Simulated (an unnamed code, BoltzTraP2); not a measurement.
**Zn2SeS: band edges, effective masses and transport**

Wanted: the gap, valleys, effective masses and constant-relaxation-time transport of Zn2SeS.

Program: the unnamed code. Level of theory: DFT PBEsol+D4, scalar-relativistic, plane waves, PAW. Results are calculated unless marked as measured.

Report form: the programs' logs are mostly left out.

**1. Starting point**

It takes space group R3m (No. 160, trigonal). Conventional cell: a = 3.907 Å, b = 3.907 Å, c = 19.151 Å, α = 90.00°, β = 90.00°, γ = 120.00°. Zn has 1 S at 2.33 Å and 3 Se at 2.42 Å nearest. Nearest to Zn lie 3 S at 2.37 Å and 1 Se at 2.45 Å. Nearest to Se lie 4 Zn at 2.42 to 2.45 Å. Nearest to S lie 4 Zn at 2.33 to 2.37 Å. Farther neighbours and most contacts between anions are not listed.

**2. A first look on a coarse mesh**

A cheap first run: it tells metal from semiconductor and sets the mesh and the occupations of what follows.

input.yaml

```yaml
crystal:
  lattice:
    - [1.95375, 1.127998, 6.383653]
    - [-1.95375, 1.127998, 6.383653]
    - [0.0, -2.255996, 6.383653]
  atoms:
    - { symbol: Zn, position: [0.003744, 0.003744, 0.003744] }
    - { symbol: Zn, position: [0.496377, 0.496377, 0.496377] }
    - { symbol: Se, position: [0.624527, 0.624527, 0.624527] }
    - { symbol: S, position: [0.125351, 0.125351, 0.125351] }
kpoints:
  mp_grid: { grid: [6, 6, 6] }
hamiltonian:
  xc: pbesol
  dispersion: d4
scf:
  occupations: { method: gaussian, width: 0.1 }
output:
  forces: true
  stress: true
  eigenvalues: true
```

Command:

```bash
> dft run input.yaml --threads 2 --pin off --max-ram 5120MiB --backend cpu --events-out ev --progress --plain --runs-dir out
```

Wall time 2.6 s (2 threads of Intel Xeon Platinum 8488C (Sapphire Rapids), shared host); peak memory 0.42 GiB.

This step gave:

```
free energy                         : -12874.5581 eV
pressure                            : -2.448 GPa
energy per atom                     : -3218.6395 eV
volume per atom                     : 21.10 Å³
VBM k                               : 0, 0, 0
CBM k                               : 0, 0, 0
gap on the ground-state mesh        : 1.367 eV
direct gap on the ground-state mesh : 1.367 eV
```

The cell starts stretched (-2.4 GPa), and the mesh shows a gap of 1.37 eV.

**3. Relaxing the structure**

Gaps and masses hang on the geometry, which is therefore relaxed at this level first.

input.yaml, the sections that differ from step 2:

```yaml
kpoints:
  mp_grid: { grid: [9, 9, 9] }
scf:
  occupations: { method: gaussian, width: 0.02 }
output:
  forces: true
  stress: true
  eigenvalues: true
  write_density: true
  write_potential: true
  elf: true
  volumetric_format: npy
relax:
  adjacent_minimum: "off"
  f_tol: 0.005
  max_steps: 80
  cell: { stress_tol: 0.05 }
# crystal, hamiltonian: as in step 2
```

The job ended after 36 s (2 threads; peak memory 0.55 GiB).

Step by step:

```
step  energy less that of the first step (eV)  largest force component (eV/Å)  pressure (GPa)  volume (Å³)
   1                                   0.0000                          0.0197           -2.46        84.41
   2                                  -0.0217                          0.0422           -0.82        82.38
   3                                  -0.0247                          0.0068            0.06        81.38
   4                                  -0.0247                          0.0020            0.00        81.44
  5*                                  -0.0237                          0.0018            0.00        81.44
```

Relaxation steps marked * repeat the geometry before them on a plane-wave basis chosen anew for their cell, so energy and pressure can jump there.

The run keeps the 6 symmetry operations that it works with, so distortions that break them were not tested.

```
conventional cell, symmetrised  before   after  change
                         a (Å)   3.907   3.860  -1.2 %
                         b (Å)   3.907   3.860  -1.2 %
                         c (Å)  19.151  18.936  -1.1 %
              volume (Å³/atom)   21.10   20.36  -3.5 %
```

Final coordinates:

```xyz
4
Lattice="1.9299 1.1143 6.3120 -1.9299 1.1143 6.3120 0.0000 -2.2285 6.3120" Properties=species:S:1:pos:R:3 pbc="T T T"
Zn    0.0000    0.0000    0.0759
Zn    0.0000    0.0000    9.3956
Se    0.0000    0.0000   11.8208
S     0.0000    0.0000    2.3777
```

Numbers from this step:

```
free energy                         : -12874.5869 eV
pressure                            : -1.20e-4 GPa
energy per atom                     : -3218.6467 eV
volume per atom                     : 20.36 Å³
gap on the ground-state mesh        : 1.493 eV
direct gap on the ground-state mesh : 1.493 eV
```

Valence density in the ac plane of the conventional cell at fractional y = 0.000, with atoms of Zn and Se and S within 0.2 Å of it. It is the smooth field of the valence electrons, not physical close to the nuclei.

Values in e/Å³, 24 rows by 14 columns, each cell a mean:
```
 7  3  1  0  0  0  0  0  0  0  0  0  1  5
 0  0  0  0  0  0  0  0  0  0  0  0  0  0
 0  0  0  0  0  0  0  0  0  0  0  0  0  0
 0  0  0  0  0  0  0  0  0  0  0  0  0  0
 0  0  0  0  0  0  0  0  0  0  0  0  0  0
 0  0  0  0  0  0  0  0  0  0  0  0  0  0
 0  0  0  0  0  0  0  0  0  0  0  0  0  0
 0  0  0  0  0  0  0  0  0  0  0  0  0  0
19  9  2  1  0  0  0  0  0  0  0  1  4 14
12  6  2  1  0  0  0  0  0  0  0  1  3  9
 1  0  0  0  0  0  0  0  0  0  0  0  0  1
15  6  1  0  0  0  0  0  0  0  0  1  3 10
14  6  1  0  0  0  0  0  0  0  0  1  2  9
 0  0  0  0  0  0  0  0  0  0  0  0  0  0
 0  0  0  0  0  0  0  0  0  0  0  0  0  0
 0  0  0  0  0  0  0  0  0  0  0  0  0  0
 0  0  0  0  0  0  0  0  0  0  0  0  0  0
 0  0  0  0  0  0  0  0  0  0  0  0  0  0
 0  0  0  0  0  0  0  0  0  0  0  0  0  0
 0  0  0  0  0  0  0  0  0  0  0  0  0  0
 1  1  1  1  0  0  0  0  0  0  0  1  1  1
 1  1  1  0  0  0  0  0  0  0  0  1  1  1
 1  1  0  0  0  0  0  0  0  0  0  0  0  1
22  9  2  0  0  0  0  0  0  0  0  1  3 14
```
Columns run along a (3.9 Å), rows up along c (18.9 Å), edges of the conventional cell, whose origin can differ from the input's. Atoms in or near the plane, at fractional coordinates: Zn at (0.00, 0.00), Zn at (0.00, 0.50), Se at (0.00, 0.62), S at (0.00, 0.13).

Electrostatic potential energy in the ac plane of the conventional cell at fractional y = 0.000, with atoms of Zn and Se and S within 0.2 Å of it. With pseudopotentials it is smooth inside the atoms' cores, unlike the true potential.

Ten even steps from '_' (-29 eV) to '@' (12 eV), each cell a mean:
```
..::==##%%%%%%%%%%%%%%**--::
@@@@@@@@@@@@%%%%@@@@@@@@@@@@
@@@@@@@@@@@@@@@@@@@@@@@@@@@@
@@@@@@@@@@@@%%%%%%@@@@@@@@@@
@@@@@@@@@@%%%%%%%%%%@@@@@@@@
@@@@@@@@@@@@@@@@@@@@@@@@@@@@
@@@@@@@@@@@@@@@@@@@@@@@@@@@@
####%%@@@@@@%%%%%%@@@@%%%%##
**++==**%%@@@@@@@@%%##====**
++++==**%%@@@@@@@@@@%%++==++
**##%%@@@@@@@@@@@@@@@@%%####
__..--**%%@@@@@@@@@@%%++::__
__..--##%%@@%%%%@@@@%%++::__
%%%%@@@@@@@@@@@@@@@@@@@@%%%%
@@@@@@@@@@@@@@@@@@@@@@@@@@@@
@@@@@@@@@@%%%%%%%%@@@@@@@@@@
@@@@@@@@@@%%%%%%%%%%@@@@@@@@
@@@@@@@@@@@@%%%%@@@@@@@@@@@@
@@@@@@@@@@@@@@@@@@@@@@@@@@@@
##%%%%@@@@@@%%%%@@@@@@@@%%##
..__::**%%@@%%%%%%%%%%++..__
....==##@@@@@@@@@@@@%%**::..
****%%@@@@@@@@@@@@@@@@%%##**
____::**%%@@@@@@@@@@%%==..__
```
Columns run along a (3.9 Å; values clipped at the 3rd and 97th percentile), rows up along c (18.9 Å), edges of the conventional cell, whose origin can differ from the input's. Atoms in or near the plane, at fractional coordinates: Zn at (0.00, 0.00), Zn at (0.00, 0.50), Se at (0.00, 0.62), S at (0.00, 0.13).

ELF in the ac plane of the conventional cell at fractional y = 0.000, with atoms of Zn and Se and S within 0.2 Å of it. It is the smooth field of the valence electrons, not physical close to the nuclei.

Ten even steps from '0' (0.01) to '9' (0.83), each cell a mean:
```
01125778764211
11135677764211
00001222221000
00012222221000
00135666654200
00024677653100
11001222211001
77653211224667
46897422358975
67887411258986
55542100013555
00112233322110
00124678753110
11124566653211
00001122211000
00012333322100
00135677764210
00125678764100
00001233321000
77653211124577
36997321258985
67986310247997
54432100012444
00122334332100
```
Columns run along a (3.9 Å), rows up along c (18.9 Å), edges of the conventional cell, whose origin can differ from the input's. Atoms in or near the plane, at fractional coordinates: Zn at (0.00, 0.00), Zn at (0.00, 0.50), Se at (0.00, 0.62), S at (0.00, 0.13).

**4. Tight relaxation**

The runs that follow take small differences, which need a base closer to rest than an ordinary relaxation gives.

input.yaml

```yaml
crystal:
  lattice:
    - [1.9299454733, 1.1142545385, 6.3120205077]
    - [-1.9299454733, 1.1142545385, 6.3120205077]
    - [0.0, -2.2285090771, 6.3120205077]
  atoms:
    - { symbol: Zn, position: [0.0040067192, 0.0040067192, 0.0040067192] }
    - { symbol: Zn, position: [0.4961771443, 0.4961771443, 0.4961771443] }
    - { symbol: Se, position: [0.6242498033, 0.6242498033, 0.6242498033] }
    - { symbol: S, position: [0.1255653332, 0.1255653332, 0.1255653332] }
kpoints:
  mp_grid: { grid: [9, 9, 9] }
hamiltonian:
  xc: pbesol
  dispersion: d4
scf:
  occupations: { method: fixed }
output:
  forces: true
  stress: true
  eigenvalues: true
relax:
  adjacent_minimum: "off"
  f_tol: 0.001
  max_steps: 60
  cell: { stress_tol: 0.01 }
```

Elapsed: 20 s, on 2 threads; peak memory 0.53 GiB.

Little changed from the start: no atom moved by 0.005 Å and no cell edge by 0.1 %.

Numbers from this step:

```yaml
pressure: -2.89e-4 GPa
gap_on_the_ground_state_mesh: 1.492 eV
direct_gap_on_the_ground_state_mesh: 1.492 eV
```

**5. Bands over the whole zone**

Transport needs the bands over the whole zone. They are solved at fixed density on 18×18×18 points, with empty bands.

input.yaml

```yaml
crystal:
  lattice:
    - [1.9299568194, 1.1142610892, 6.3119542848]
    - [-1.9299568194, 1.1142610892, 6.3119542848]
    - [0.0, -2.2285221785, 6.3119542848]
  atoms:
    - { symbol: Zn, position: [0.0040085384, 0.0040085384, 0.0040085384] }
    - { symbol: Zn, position: [0.4961714889, 0.4961714889, 0.4961714889] }
    - { symbol: Se, position: [0.6242521556, 0.6242521556, 0.6242521556] }
    - { symbol: S, position: [0.1255668172, 0.1255668172, 0.1255668172] }
kpoints:
  mp_grid: { grid: [9, 9, 9] }
  band_path:
    path:
      - [[0.0, 0.0, 0.0], [-0.5, -0.5, -0.5], [-0.5, -0.18744233, -0.81255767]]
      - [[-0.18744233, 0.18744233, -0.5], [0.0, 0.0, -0.5], [0.0, 0.0, 0.0], [0.0, 0.34372117, -0.34372117]]
      - [[-0.34372117, 0.0, -0.65627883], [-0.5, 0.0, -0.5], [0.0, 0.0, 0.0]]
    npoints: 8
hamiltonian:
  xc: pbesol
  dispersion: d4
scf:
  occupations: { method: gaussian, width: 0.01 }
  n_extra_bands: 10
output:
  eigenvalues: true
  boltztrap: { nscf_kmesh: [18, 18, 18] }
checkpoint:
  read: start.run
  write: ck
  compress: false
  write_wavefunctions: false
  write_every: 100000
```

Run time: 38 s. Hardware: 2 threads; peak memory 0.95 GiB; 76 s of CPU time.

The electronic bands at the labelled points (eV, zero at the Fermi level of the run; v1 is the highest filled band, c1 the lowest empty one):

```
     point     v4     v3     v2     v1    c1    c2    c3    c4
         Γ  -2.00  -0.96  -0.75  -0.75  0.75  2.05  5.02  5.02
   halfway  -1.93  -1.93  -0.87  -0.87  1.57  2.22  5.00  5.26
         T  -1.83  -1.83  -1.01  -1.01  1.91  2.48  5.47  5.51
   halfway  -3.06  -2.88  -2.36  -1.92  3.37  3.65  3.83  4.45
        H2  -4.25  -3.85  -2.86  -2.55  3.21  3.27  4.87  5.64
jump to H0  -4.25  -3.85  -2.86  -2.55  3.21  3.27  4.87  5.64
   halfway  -4.11  -3.85  -2.97  -2.68  3.97  4.42  4.53  4.93
         L  -3.66  -3.41  -2.98  -2.28  2.78  3.22  4.70  4.97
   halfway  -3.41  -2.54  -1.73  -1.59  2.71  3.38  4.23  5.32
         Γ  -2.00  -0.96  -0.75  -0.75  0.75  2.05  5.02  5.02
   halfway  -3.80  -3.14  -2.44  -1.35  3.04  4.21  4.61  5.18
        S0  -4.41  -3.79  -2.92  -2.56  2.99  4.03  4.54  5.43
jump to S2  -4.41  -3.79  -2.92  -2.56  2.99  4.03  4.54  5.43
   halfway  -3.94  -3.15  -2.65  -2.09  2.43  2.83  3.67  4.97
         F  -3.37  -3.32  -1.84  -1.76  1.91  2.04  2.73  5.61
   halfway  -3.44  -2.74  -1.45  -1.31  2.13  3.02  4.81  5.71
         Γ  -2.00  -0.96  -0.75  -0.75  0.75  2.05  5.02  5.02
```

The path shows a direct gap of 1.49 eV (valence top at Γ, conduction bottom at Γ).

**6. Effective masses**

Central differences along 13 directions give the curvature at each extremum. Two step lengths are used, which the caption names.

input.yaml, the sections that differ from step 5:

```yaml
kpoints:
  mp_grid: { grid: [9, 9, 9] }
output:
  eigenvalues: true
  eigenstates:
    kpoints:
      - [0.0, 0.0, 0.0]
      - [0.002457297, -0.002457297, 0.0]
      - [0.001418721, 0.001418721, -0.002837443]
      - [0.00803663, 0.00803663, 0.00803663]
      - [0.002740759, -0.000734384, -0.002006375]
      - [0.000734384, -0.002740759, 0.002006375]
      - [0.007420327, 0.003945184, 0.005682755]
      - [-0.003945184, -0.007420327, -0.005682755]
      [... 98 more points cut here ...]
# crystal, hamiltonian, scf, checkpoint: as in step 5
```

Elapsed: 12 s, on 2 threads; peak memory 0.51 GiB; 23 s of CPU time.

This step gave:

| Quantity | Value |
| --- | --- |
| gap | 1.492 eV |
| least direct gap at the extrema | 1.492 eV |

Principal masses from central differences at 0.008 and 0.03 1/Å; none where several bands meet, where no mass tensor could be fitted or where the gap at the point is too small for a parabola. Band extrema:

```
      band  point  k1  k2  k3  valleys in the zone  degeneracy  E - E_VBM (eV)  direct gap there (eV)  m1 (m_e)  m2 (m_e)  m3 (m_e)  DOS mass of one valley (m_e)  conductivity mass (m_e)  non-parabolicity (1/eV)
conduction      Γ   0   0   0                    1           1           1.492                  1.492     0.133     0.133     0.137                         0.134                    0.134                        -
   valence      Γ   0   0   0                    1           2               0                  1.492         -         -         -                             -                        -                        -
```

Cartesian directions of the cell. Directional masses, by row:

```
      band  point  branch from the edge  offset from the edge (eV)  m along 100 (m_e)  m along 010 (m_e)  m along 001 (m_e)  m along 110 (m_e)  m along 101 (m_e)  m along 011 (m_e)  m along 111 (m_e)
conduction      Γ                     1                          0              0.133              0.133              0.137              0.133              0.135              0.135              0.134
   valence      Γ                     1                          0              0.807              0.805               1.65              0.806               1.16               2.34               0.75
   valence      Γ                     2                          0              0.112              0.112               1.65              0.112              0.208               0.19              0.172
```

The band alignment (eV, zero at the valence-band maximum):

```
              energy (eV)
conduction Γ         1.49
   valence Γ         0.00
   valence Γ         0.00
```

The refined gap is 1.492 eV, within a few meV of the value on the ground-state mesh.

(Part 1 of 3 ends here.)

[Launcher and loader lines and one remark on files are left out of these logs.]

[Logs are printed without paths, hosts, clocks, repeated set-up lines and the standing remarks that a program may print on its own settings, such as how far it seeks lower states.]

[Hosts, paths, dates, database ids (printed as entryN), source tags and the programs' standing remarks are cut or masked in the printed files.]
